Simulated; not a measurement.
# Charge state +3 of In_i (6-fold void) in In2O3 (R-3c), part 2 of 2

Wanted: the geometry of In_i (6-fold void) at charge +3 in In2O3 (R-3c), and the states that it brings. We take a cell of 80 host atoms with 1 In put in.

Plane-wave PAW DFT, r2SCAN; relaxation and single points of a defect supercell at fixed charge in a uniform background.

So far: The structure; Geometry, r2SCAN.

### Step 3. Single point on the relaxed structure

Level of this step: plane-wave PAW DFT, r2SCAN; single point of a charged defect supercell on the structure relaxed with r2SCAN; PAW set soft_1.

The relaxed structure is kept and the sampling changed to a 2×2×2 shifted mesh. This run also reports how far each state near the gap is spread.

The sampling is now a 2×2×2 shifted mesh.

File qp3.point/input.yaml:

```yaml
crystal:
  checkpoint: "../qp3.relax.run"
  host: checkpoint
total_charge: 3
basis:
  ecutwfc: 500
  xc_grid: 2
hamiltonian:
  xc: r2scan
  pseudopotentials: { kind: paw, paw: { folder: soft_1 } }
kpoints:
  mp_grid: { grid: [2, 2, 2], shift: [0.5, 0.5, 0.5] }
scf:
  occupations: { method: fermi_dirac, width: 0.01 }
  max_iter: 80
output:
  forces: true
  eigenvalues: true
  charged_corrections:
    epsilon: [5.22, 5.22, 4.98]
    static_epsilon: [12.14, 12.14, 15.15]
    defect_position: [0.266581, 0.22134, 0.262079]
  eigenstates: { localisation: true }
  populations: true
  band_densities: [{ bands: [v1, v1] }, { bands: [c1, c1] }]
  write_density: true
  write_potential: true
  volumetric_format: npy
checkpoint:
  read: "../qp3.relax.run"
  write: "../qp3.point.run"
  compress: false
  write_wavefunctions: false
  write_every: 100000
```

Started as:

```sh
> dft run input.yaml --threads 8 --pin off --max-ram 15073MiB --backend cpu --events-out ev --progress --plain --runs-dir out
```

Numbers of over 12 decimals in the logs are rounded to 6 here.

The program printed:

```text
[...]
crystal.checkpoint: the structure is that of <dir>, a `relax` run, at its step 6: its result, under r2scan at a charge of 3 e; 81 atoms read, 0 with a starting moment; crystal.structure_sha256 for this input is
[...]
Crystal: 81 atoms, lattice volume = 1020.616 Å³
Basis set: ecut = 500 eV, 25859 PW (Γ), exchange–correlation on 180×180×180 points (8 copies of the dense FFT grid, shifted against one another)
Bands: 438, of which v1, the nominal top of the filled ones, is band 357 counted from 1 (356 counted from 0)
Symmetry: 1 space group operations
[...]
k-points: 4 of 8 (time reversal used)
[...]
SCF iter   6: F=-212536.585533 eV  HF=-212536.585533 eV  |F-HF|=7.39e-9  |Δ(HF+E_count)|=   1.08e-7  Δρ=1.77e-6  dr2=3.69e-8  dr2_τ=2.84e-9  ethr=1.40e-11  ⟨swp⟩=6.0  Hψ=10847  notcnv=0
SCF 1 converged in 6 iterations: F = -212536.585533 eV  dr2 = 3.69e-8
[...]
SCF converged after 6 iterations
Free energy (F): -212536.585533 eV
[...]
Internal energy: -212536.585533 eV  (E = F + TS)
E sigma→0 (E₀):  -212536.585533 eV
Fermi energy:    9.883557 eV
[...]
--- Forces (eV/Å), atoms counted from 1 ---
  atom   1  In    -0.00176257    -0.00126320    -0.00519215
  atom   2  In     0.00003205    -0.00077454    -0.00507203
  atom   3  In    -0.00025592     0.00055862     0.00696367
  [... 1 atom left out ...]
  atom   5  O     -0.00804008    -0.01390228     0.00241072
  atom   6  O     -0.00883683     0.01716141     0.00335286
  atom   7  O      0.01719495    -0.00065950     0.00169071
  atom   8  O      0.01088196     0.01512622    -0.00197662
  atom   9  O     -0.01737333     0.00064070    -0.00053023
  atom  10  O      0.00736415    -0.01677604    -0.00110747
  [... 11 atoms left out ...]
  atom  22  In    -0.00052243    -0.00186548    -0.00306471
  [... 58 atoms left out ...]
  atom  81  In    -0.00125494     0.00147577    -0.00212264
  max |Σ_I F_I| component: 6.58e-4 eV/Å
[...]
F Makov-Payne    = n/a  (the rows are of the electrons' constant alone; dft place-levels tells what screens the charge)
[...]
--- Band table (eV) ---
[...]
[... further k-points left out ...]
--- Löwdin populations: 81 sites ---
  site symbol       q [e]
     0     In     11.7485
     1     In     11.7090
     2     In     11.7485
  [... 1 atom left out ...]
     4      O      6.7618
     5      O      6.7618
     6      O      6.7618
     7      O      6.7618
     8      O      6.7618
     9      O      6.7618
  [... 11 atoms left out ...]
    21     In     11.7177
  [... 58 atoms left out ...]
    80     In     11.7868
  spilling = 0.003625 (of n_electrons = 714.000000)
--- Band densities, each state counted as filled ---
  window                                       electrons  max residual (eV)  cut levels
  bands: [v1, v1]                               2.000000             1.8e-9           1
  bands: [c1, c1]                               2.000000             4.7e-5           0
```

The job ended after 1.8 min (8 threads of Arm Neoverse V2, shared host; peak memory 9.8 GiB; 14 min of CPU time).

Under r2SCAN at a 2×2×2 shifted mesh the largest force component on this structure is 0.03 eV/Å.

States next to the filling edge at the first k-point, on the run's own zero (eigenstates.tsv). The participation number counts the atoms that a state is spread over, of 81; bands count from 0.

```tsv
spin	band	energy (eV)	occupation	participation	largest share on	share
both	351	8.724	2.00	30.4	O26	0.09
both	352	8.752	2.00	33.1	O70	0.06
both	353	8.752	2.00	33.1	O57	0.06
both	354	8.777	2.00	41.6	O79	0.04
both	355	8.820	2.00	26.7	O15	0.09
both	356	8.820	2.00	26.6	O49	0.09
both	357	10.934	0.00	80.2	In12	0.01
both	358	12.766	0.00	78.9	In2	0.02
both	359	13.854	0.00	49.2	In81	0.05
both	360	14.089	0.00	56.4	In42	0.04
both	361	14.089	0.00	56.4	In24	0.04
```

Under r2SCAN at the first k-point of a 2×2×2 shifted mesh, the highest filled state is spread over 27 of 81 atoms, and the lowest empty one, 2.11 eV above it, is spread over 80 of 81 atoms.

Löwdin populations of the atoms near the centre, and their excess over far atoms of the same element, which can also hold differences between inequivalent host sites (the log counts sites from 0):

```tsv
atom	distance from the centre (Å)	electrons	excess
In81	0.27	11.787	0.076
O7	1.98	6.762	-0.006
O8	1.99	6.762	-0.006
O6	2.17	6.762	-0.006
O10	2.19	6.762	-0.006
O5	2.36	6.762	-0.006
O9	2.36	6.762	-0.006
In3	2.66	11.749	0.037
```

Smooth density of the highest filled band in the ac plane at fractional y = 0.221, through the centre, with atoms of O and In within 0.45 Å of it.

Ten steps, logarithmic in the rise over the least value, from '0' (0.00 × 1e-2 Å⁻³) to '9' (4.12 × 1e-2 Å⁻³), each cell a mean:
```
001257631001222100135653101367642
000147752000000000013443100023321
000014542000000000000122100000000
011000121001111000000000000000000
011210000012443100000000000000110
101110000013566410000000000012222
100143100001356531001110000012332
100145410111124432001231000001222
100014431355311221000232202221001
000001220368841000121111002565310
000111000147984100255420002589741
001234210013798410258852002589852
100135420001467530036762100268853
100012321000123321002443100013442
000000010000000110000111000000111
000000000000000000000000000000000
000000001000111000000000000111000
000000011100122200000000000134420
000000000100012210002320000024542
100220000000001110002442000002332
000121000110000000002453001111111
012111100233210000233233013343200
024441000146641001246531024787520
013564200025653100135653114799752
```
Columns run along a (11.6 Å), rows up along c (11.6 Å). Atoms in or near the plane, at fractional coordinates: O at (0.36, 0.04), In at (0.18, 0.68), O at (0.37, 0.54), O at (0.13, 0.96), In at (0.68, 0.18), O at (0.87, 0.02), In at (0.68, 0.68), O at (0.88, 0.52), O at (0.62, 0.98), In at (0.25, 0.25).

Smooth density of the lowest empty band in the ac plane at fractional y = 0.221, through the centre, with atoms of O and In within 0.45 Å of it.

Ten steps, logarithmic in the rise over the least value, from '0' (-0.17 × 1e-2 Å⁻³) to '9' (4.21 × 1e-2 Å⁻³), each cell a mean:
```
444467644554454445445654444456754
444445544555544444443444445544443
444443334555555444444433445554443
444444444455554444444444445554444
444444444444444444444444444444444
444555444444433344445554444444333
445545554444433334454455544443333
345543455444433333444434554444333
444554455444444443444444544433444
444455555456644444334455544454344
544444555458874444444444544577644
454455444445886444445654444479964
444446644444455344444554444446764
444444543455544344444334445554443
444554444455555444444433445555444
444455555555555554444444445555554
444455554554444455444444444444444
455555540255444445555554444444444
455556664355434444555555544443333
455556665555543334555445544443333
445555665444444444445544444333443
444445554478644444334555544443344
443444555479974444345445544687544
444576445446774444456654444589744
```
Columns run along a (11.6 Å), rows up along c (11.6 Å). Atoms in or near the plane, at fractional coordinates: O at (0.36, 0.04), In at (0.18, 0.68), O at (0.37, 0.54), O at (0.13, 0.96), In at (0.68, 0.18), O at (0.87, 0.02), In at (0.68, 0.68), O at (0.88, 0.52), O at (0.62, 0.98), In at (0.25, 0.25).

Valence density in the ac plane at fractional y = 0.221, through the centre, with atoms of O and In within 0.45 Å of it. It is the smooth field of the valence electrons, not physical close to the nuclei.

Ten steps, logarithmic in the rise over the least value, from '0' (0.0 e/Å³) to '9' (7.6 e/Å³), each cell a mean:
```
223688642124565321246775322468763
111357653222332210113454322334442
000123432234321100000122223443221
000000111134442100000000012344311
111110000013443211111100001234432
223332100001234322233321000123443
323677520000123332246764100012344
223689863111011222247997421000123
112478974344321111125798632221111
111235664467763111233466544564311
112343333368996322356543334788642
223466531236887522357774223589963
212467642123455421135775322357764
111235543212232211012344322233443
100113333222332110000112223333221
000113455322333210000000012344311
111123688743444311111100001234321
122223589985445432233321000134442
223433368986334432247763100013443
235675334664322222247997410001233
124688633444321111125898632211111
113467643577642111233466544553211
123454433479974212356543335798531
124676432258986322367763224799852
```
Columns run along a (11.6 Å), rows up along c (11.6 Å). Atoms in or near the plane, at fractional coordinates: O at (0.36, 0.04), In at (0.18, 0.68), O at (0.37, 0.54), O at (0.13, 0.96), In at (0.68, 0.18), O at (0.87, 0.02), In at (0.68, 0.68), O at (0.88, 0.52), O at (0.62, 0.98), In at (0.25, 0.25).

### Step 4. What came out

```
charge                                                                 : +3
total moment                                                           : none, the run has no spin polarisation
energy gained in the first finished relaxation of this state as set up : 10.76 eV, from the start as set up
largest displacement from the places given at the start                : 0.57 Å
neighbours of In81                                                     : O 2.16, O 2.16, O 2.16, O 2.16, O 2.16, O 2.16 Å
highest filled state at the first k-point                              : spread over 27 of 81 atoms
lowest empty state at the first k-point                                : 2.11 eV above it, spread over 80 of 81 atoms
```

What this shows: At charge +3 the cell relaxes by 10.76 eV from its start (a figure that depends in part on that start) in its first finished relaxation; after the last one (r2SCAN) atoms stand up to 0.57 Å from the places given at the start; at the first k-point the highest filled state is spread over 27 of 81 atoms and the lowest empty one lies 2.11 eV above it. The energy fell by 10.762 eV from the randomly displaced start; against the sites as typed, In1 ends farthest off, by 0.57 Å, once the mean shift is taken out. Keep in mind: r2SCAN makes the gap too small and tends to spread out bound carriers; spin–orbit coupling, which can matter with heavy atoms, is left out.

[Logs are printed without paths, hosts, clocks, repeated set-up lines and the standing remarks that a program may print on its own settings, such as how far it seeks lower states.]

[Hosts, paths, dates, database ids (printed as entryN), source tags and the programs' standing remarks are cut or masked in the printed files.]

[A defect's name tells the site on which it was built; relaxed atoms can leave that site.]

[For some hosts the program warned that the k-mesh of the response run may be too coarse for force constants and the static dielectric constant; such warnings are not shown here.]
